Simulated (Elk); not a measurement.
# RbCl (Fm-3m): optical spectra by all-electron TDDFT kernels and BSE, part 2 of 2

Aim: the absorption spectrum of RbCl (Fm-3m) from independent particles, RPA, two TDDFT kernels and the Bethe-Salpeter equation.

Elk 11.2.3 (patched build); PBE with a scissors shift, linear response and BSE, all-electron APW+lo. Known limits of the many-body steps: not at the basis limit; bindings not settled in the k mesh.

So far. Step 8 (Adiabatic LDA kernel): ε(0) = 2.05, tallest peak 3.20 at 13.89 eV. Step 10 (BSE): ε(0) = 1.60, tallest peak 4.10 at 6.82 eV; lowest state 6.797 eV.

The database entry behind the starting cell differs from later determinations by our own check (about 0.5 % short), so it need not match the best structure at ambient conditions.

## Step 11: BSE, triplet (no exchange term)

Level of this step: Bethe-Salpeter equation on PBE with a scissors shift, all-electron APW+lo (Elk).

Contents of elk.in:

```
tasks
  185
  186
  187

xctype
  20

rgkmax
  8.5

gmaxvr
  18.0

lmaxapw
  10

lmaxo
  8

nxlo
  2

lorbcnd
  .true.

autolinengy
  .true.

tshift
  .false.

ngridk
  4 4 4

vkloff
  0.05 0.15 0.25

nempty
  10

swidth
  0.00551

scissor
  0.11167

gmaxrf
  2.5

wplot
  341 100 0
  0.0 0.6282

optcomp
  1 1
  2 2
  3 3

nvbse
  3

ncbse
  3

hxbse
  .false.

sppath
  './'

avec
  -0.0000000000 6.1869633320 6.1869633320
  6.1869633320 0.0000000000 6.1869633320
  6.1869633320 6.1869633320 -0.0000000000

atoms
  2
  'Rb.in'
  1
  0.0000000000 0.0000000000 0.0000000000
  'Cl.in'
  1
  0.5000000000 0.5000000000 0.5000000000
```

Launch:

```bash
OMP_NUM_THREADS=4 elk > log
```

Numbers of over 12 decimals in the logs are rounded to 6 here.

Output:

```text
┌─────────────────────────────────┐
│ Elk code version 11.2.3 started │
└─────────────────────────────────┘

Info(readinput): the functional depends on the density's gradient
 muffin-tin radial points multiplied by    2.00000
 (not where nrmtscf is given)

┌────────────────────┐
│ Current task : 185 │
└────────────────────┘

Info(writehmlbse): setting up BSE Hamiltonian matrix
Info(hmldbse): 1 of 64 k-points
Info(hmldbse): 2 of 64 k-points
[... further progress lines ...]

Info(writehmlbse): BSE Hamiltonian matrix written to HMLBSE.OUT

┌────────────────────┐
│ Current task : 186 │
└────────────────────┘
Info(writeevbse): diagonalising the BSE Hamiltonian matrix

Info(writeevbse):
 BSE eigenvectors and eigenvalues written to EVBSE.OUT
 BSE eigenvalues written to EIGVAL_BSE.OUT

┌────────────────────┐
│ Current task : 187 │
└────────────────────┘

Info(dielectric_bse):
 dielectric tensor written to EPSILON_BSE_ij.OUT
 for components
  i = 1, j = 1
  i = 2, j = 2
  i = 3, j = 3

┌──────────────────┐
│ Elk code stopped │
└──────────────────┘
```

Elapsed: 42 s, on 4 threads of Arm Neoverse V1, shared host; peak memory 0.19 GiB; 2.8 min of CPU time.

The lowest triplet lies at 6.698 eV; without spin-orbit coupling triplets are dark, so no spectrum is read.

## Step 12: BSE, no direct term

Edit elk.in of step 11 so:

```diff
@@ -65,3 +65,3 @@
 
-hxbse
+hdbse
   .false.
```

Launch:

```bash
OMP_NUM_THREADS=4 elk > log
```

Output:

```text
┌─────────────────────────────────┐
│ Elk code version 11.2.3 started │
└─────────────────────────────────┘

Info(readinput): the functional depends on the density's gradient
 muffin-tin radial points multiplied by    2.00000
 (not where nrmtscf is given)

┌────────────────────┐
│ Current task : 185 │
└────────────────────┘

Info(writehmlbse): setting up BSE Hamiltonian matrix
Info(hmlxbse): 1 of 64 k-points
Info(hmlxbse): 2 of 64 k-points
[... further progress lines ...]

Info(writehmlbse): BSE Hamiltonian matrix written to HMLBSE.OUT

┌────────────────────┐
│ Current task : 186 │
└────────────────────┘
Info(writeevbse): diagonalising the BSE Hamiltonian matrix

Info(writeevbse):
 BSE eigenvectors and eigenvalues written to EVBSE.OUT
 BSE eigenvalues written to EIGVAL_BSE.OUT

┌────────────────────┐
│ Current task : 187 │
└────────────────────┘

Info(dielectric_bse):
 dielectric tensor written to EPSILON_BSE_ij.OUT
 for components
  i = 1, j = 1
  i = 2, j = 2
  i = 3, j = 3

┌──────────────────┐
│ Elk code stopped │
└──────────────────┘
```

Run time: 12 s. Hardware: 4 threads; peak memory 0.19 GiB; 54 s of CPU time.

ε(0) = 1.44, tallest peak 3.22 at 11.38 eV; lowest state 8.181 eV.

## Step 13: BSE, fewer transitions

Edit elk.in of step 12 so:

```diff
@@ -60,9 +60,6 @@
 nvbse
-  3
+  2
 
 ncbse
-  3
-
-hdbse
-  .false.
+  2
```

Launch:

```bash
OMP_NUM_THREADS=4 elk > log
```

Output:

```text
┌─────────────────────────────────┐
│ Elk code version 11.2.3 started │
└─────────────────────────────────┘

Info(readinput): the functional depends on the density's gradient
 muffin-tin radial points multiplied by    2.00000
 (not where nrmtscf is given)

┌────────────────────┐
│ Current task : 185 │
└────────────────────┘

Info(writehmlbse): setting up BSE Hamiltonian matrix
Info(hmlxbse): 1 of 64 k-points
Info(hmlxbse): 2 of 64 k-points
[... further progress lines ...]

Info(writehmlbse): BSE Hamiltonian matrix written to HMLBSE.OUT

┌────────────────────┐
│ Current task : 186 │
└────────────────────┘
Info(writeevbse): diagonalising the BSE Hamiltonian matrix

Info(writeevbse):
 BSE eigenvectors and eigenvalues written to EVBSE.OUT
 BSE eigenvalues written to EIGVAL_BSE.OUT

┌────────────────────┐
│ Current task : 187 │
└────────────────────┘

Info(dielectric_bse):
 dielectric tensor written to EPSILON_BSE_ij.OUT
 for components
  i = 1, j = 1
  i = 2, j = 2
  i = 3, j = 3

┌──────────────────┐
│ Elk code stopped │
└──────────────────┘
```

Elapsed: 33 s, on 4 threads; peak memory 0.18 GiB; 2.3 min of CPU time.

ε(0) = 1.39, tallest peak 3.66 at 7.72 eV; lowest state 6.930 eV.

## Step 14: BSE, beyond Tamm-Dancoff

Edit elk.in of step 13 so:

```diff
@@ -60,6 +60,9 @@
 nvbse
-  2
+  3
 
 ncbse
-  2
+  3
+
+bsefull
+  .true.
```

Launch:

```bash
OMP_NUM_THREADS=4 elk > log
```

Output:

```text
┌─────────────────────────────────┐
│ Elk code version 11.2.3 started │
└─────────────────────────────────┘

Info(readinput): the functional depends on the density's gradient
 muffin-tin radial points multiplied by    2.00000
 (not where nrmtscf is given)

┌────────────────────┐
│ Current task : 185 │
└────────────────────┘

Info(writehmlbse): setting up BSE Hamiltonian matrix
Info(hmlxbse): 1 of 64 k-points
Info(hmlxbse): 2 of 64 k-points
[... further progress lines ...]

Info(writehmlbse): BSE Hamiltonian matrix written to HMLBSE.OUT

┌────────────────────┐
│ Current task : 186 │
└────────────────────┘
Info(writeevbse): diagonalising the BSE Hamiltonian matrix

Info(writeevbse):
 BSE eigenvectors and eigenvalues written to EVBSE.OUT
 BSE eigenvalues written to EIGVAL_BSE.OUT

┌────────────────────┐
│ Current task : 187 │
└────────────────────┘

Info(dielectric_bse):
 dielectric tensor written to EPSILON_BSE_ij.OUT
 for components
  i = 1, j = 1
  i = 2, j = 2
  i = 3, j = 3

┌──────────────────┐
│ Elk code stopped │
└──────────────────┘
```

Wall time 91 s (4 threads); peak memory 0.22 GiB.

ε(0) = 1.60, tallest peak 4.10 at 6.82 eV; lowest state 6.797 eV.

## Step 15: BSE, more valence bands than there are

Edit elk.in of step 14 so:

```diff
@@ -60,3 +60,3 @@
 nvbse
-  3
+  200
 
@@ -64,5 +64,2 @@
   3
-
-bsefull
-  .true.
```

Launch:

```bash
OMP_NUM_THREADS=4 elk > log
```

Output:

```text
┌─────────────────────────────────┐
│ Elk code version 11.2.3 started │
└─────────────────────────────────┘

Info(readinput): the functional depends on the density's gradient
 muffin-tin radial points multiplied by    2.00000
 (not where nrmtscf is given)

┌────────────────────┐
│ Current task : 185 │
└────────────────────┘

Error(genidxbse): not enough valence states, reduce nvbse
```

The job ended after 0.71 s (4 threads; peak memory 0.14 GiB).

The run stopped with an error after 0.71 s.

The program's words: Error(genidxbse): not enough valence states, reduce nvbse

The fault put into this input: more valence bands than there are.

## Step 16: The spectra together

All on the shifted 4×4×4 mesh, broadened by 0.15 eV. Times are wall times on 4 threads of Arm Neoverse V1, shared host, good to a factor of about two. BSE times leave out the screening step.

| level | ε(0) | tallest peak (eV) | height | lowest state (eV) | binding (eV) | time |
| --- | --- | --- | --- | --- | --- | --- |
| independent particles | 2.23 | 12.78 | 3.56 | - | - | 1.8 s |
| RPA with local fields | 1.96 | 13.94 | 2.76 | - | - | 5 s |
| bootstrap kernel | 2.31 | 9.12 | 4.99 | - | - | 5.4 s |
| adiabatic LDA kernel | 2.05 | 13.89 | 3.20 | - | - | 7.8 s |
| BSE | 1.60 | 6.82 | 4.10 | 6.797 | 1.378 | 53 s |
| BSE, triplet (no exchange term) | - | - | - | 6.698 | 1.477 | 42 s |
| BSE, no direct term | 1.44 | 11.38 | 3.22 | 8.181 | -0.006 | 12 s |
| BSE, fewer transitions | 1.39 | 7.72 | 3.66 | 6.930 | 1.245 | 33 s |
| BSE, beyond Tamm-Dancoff | 1.60 | 6.82 | 4.10 | 6.797 | 1.378 | 91 s |

## Step 17: Summary of results

| Property | Result |
| --- | --- |
| PBE gap | 5.06 eV |
| TB09 gap | 8.10 eV (loop not fully converged; the shift rests on it) |
| lowest exciton, BSE | 6.80 eV (not settled in the k mesh) |
| kernel nearest to BSE | bootstrap kernel |

In words: Judged by the weight under ε₂ up to 1 eV above the direct gap, bootstrap kernel comes nearest to BSE (47 % of it); the others hold 12 % (independent particles), 11 % (adiabatic LDA kernel) and 10 % (RPA with local fields). BSE puts the lowest exciton at 6.80 eV, 1.38 eV under the least direct gap on this mesh; one mesh cell's Coulomb term is 1.26 eV, so the binding is not shown settled. Local fields lower ε(0) from 2.23 to 1.96. BSE gives 1.60 from its narrow window of bands, against 1.44 without the direct term. No kernel puts its tallest peak under the direct gap; smaller peaks under it are not judged by this test. The variant «triplet (no exchange term)» moves the lowest state by −0.099 eV. The variant «no direct term» moves the lowest state by +1.384 eV. The variant «fewer transitions» moves the lowest state by +0.133 eV. The variant «beyond Tamm-Dancoff» moves the lowest state by under 1 meV. The mesh is coarse, so peak shapes are jagged and only trends between levels carry over. The shifted mesh breaks the symmetry, so axes that should agree can differ.

[Paths, hosts, dates, memory and timing lines, banners, echoed tables and standing remarks are left out of the program output.]

[Logs are printed without paths, hosts, clocks, repeated set-up lines and the standing remarks that a program may print on its own settings, such as how far it seeks lower states.]

[Runs of the session that timed out or met a known fault of the program may be left out.]

[Hosts, paths, dates, database ids (printed as entryN), source tags and the programs' standing remarks are cut or masked in the printed files.]
